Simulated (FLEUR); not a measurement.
Records of electronic-structure calculations.

### Magnetic state of NaFeO2 from several starts

The structure is trigonal, space group R-3m (No. 166). The conventional cell has a = 3.019 Å, b = 3.019 Å, c = 15.934 Å, α = 90.00°, β = 90.00°, γ = 120.00°. Nearest to Na lie 6 O at 2.49 Å. Nearest to Fe lie 6 O at 1.95 Å. O has 3 Fe at 1.95 Å and 3 Na at 2.49 Å nearest. Farther neighbours and most contacts between anions are not listed.

- method: PBE with U = 4.5 eV on Fe d; all-electron FLAPW, Dirac cores, scalar-relativistic bands
- program: FLEUR MaX-R8.1
- settings of one run: kmax 4.4 1/bohr, gmax 13.2 1/bohr, muffin tin radii Na: 2.8, Fe: 2.3, O: 1.3 bohr, lmax Na: [10, 8], Fe: [8, 6], O: [6, 4], hist occupations, smearing width 0.05 eV, mixer Anderson, mixing 0.05, max iterations 120, stop 0.0001 me/bohr³, collinear spin, 10×10×5 k-mesh, double counting FLL, mesh matched on, starting moments 0 0 4 -4 0 0 0 0 μB
- cost: 5 runs, 65 min in all on 4 MPI ranks of Intel Xeon Platinum 8223CL at 3.00GHz (Skylake/Cascade Lake), shared host (the runs of this entry)
- notes: The database entry behind the starting cell differs from later determinations by our own check (an axis about 1.0 % short against later determinations). Only 5 starts were tried; other patterns of signs, canted and longer-period orders were not.
- lowest state found: antiferromagnetic (initial antiferro q=(0,0,1/2) +-)
- largest site spin moment: 4.17 μB
- next finished state: antiferromagnetic, 0.680 meV a seeded atom higher
- spinless run over the lowest (under a U no clean measure of the moments): 1737 meV a seeded atom

The lowest state found is antiferromagnetic, reached from the start antiferro q=(0,0,1/2) +-, with moments up to 4.17 μB. The two lowest states lie so close that the mesh, the functional or spin–orbit coupling could swap them.

[Hosts, paths, dates, database ids (printed as entryN), source tags and the programs' standing remarks are cut or masked in the printed files.]

[Where a cell is said to come from a database of computed structures, the database is the Materials Project.]
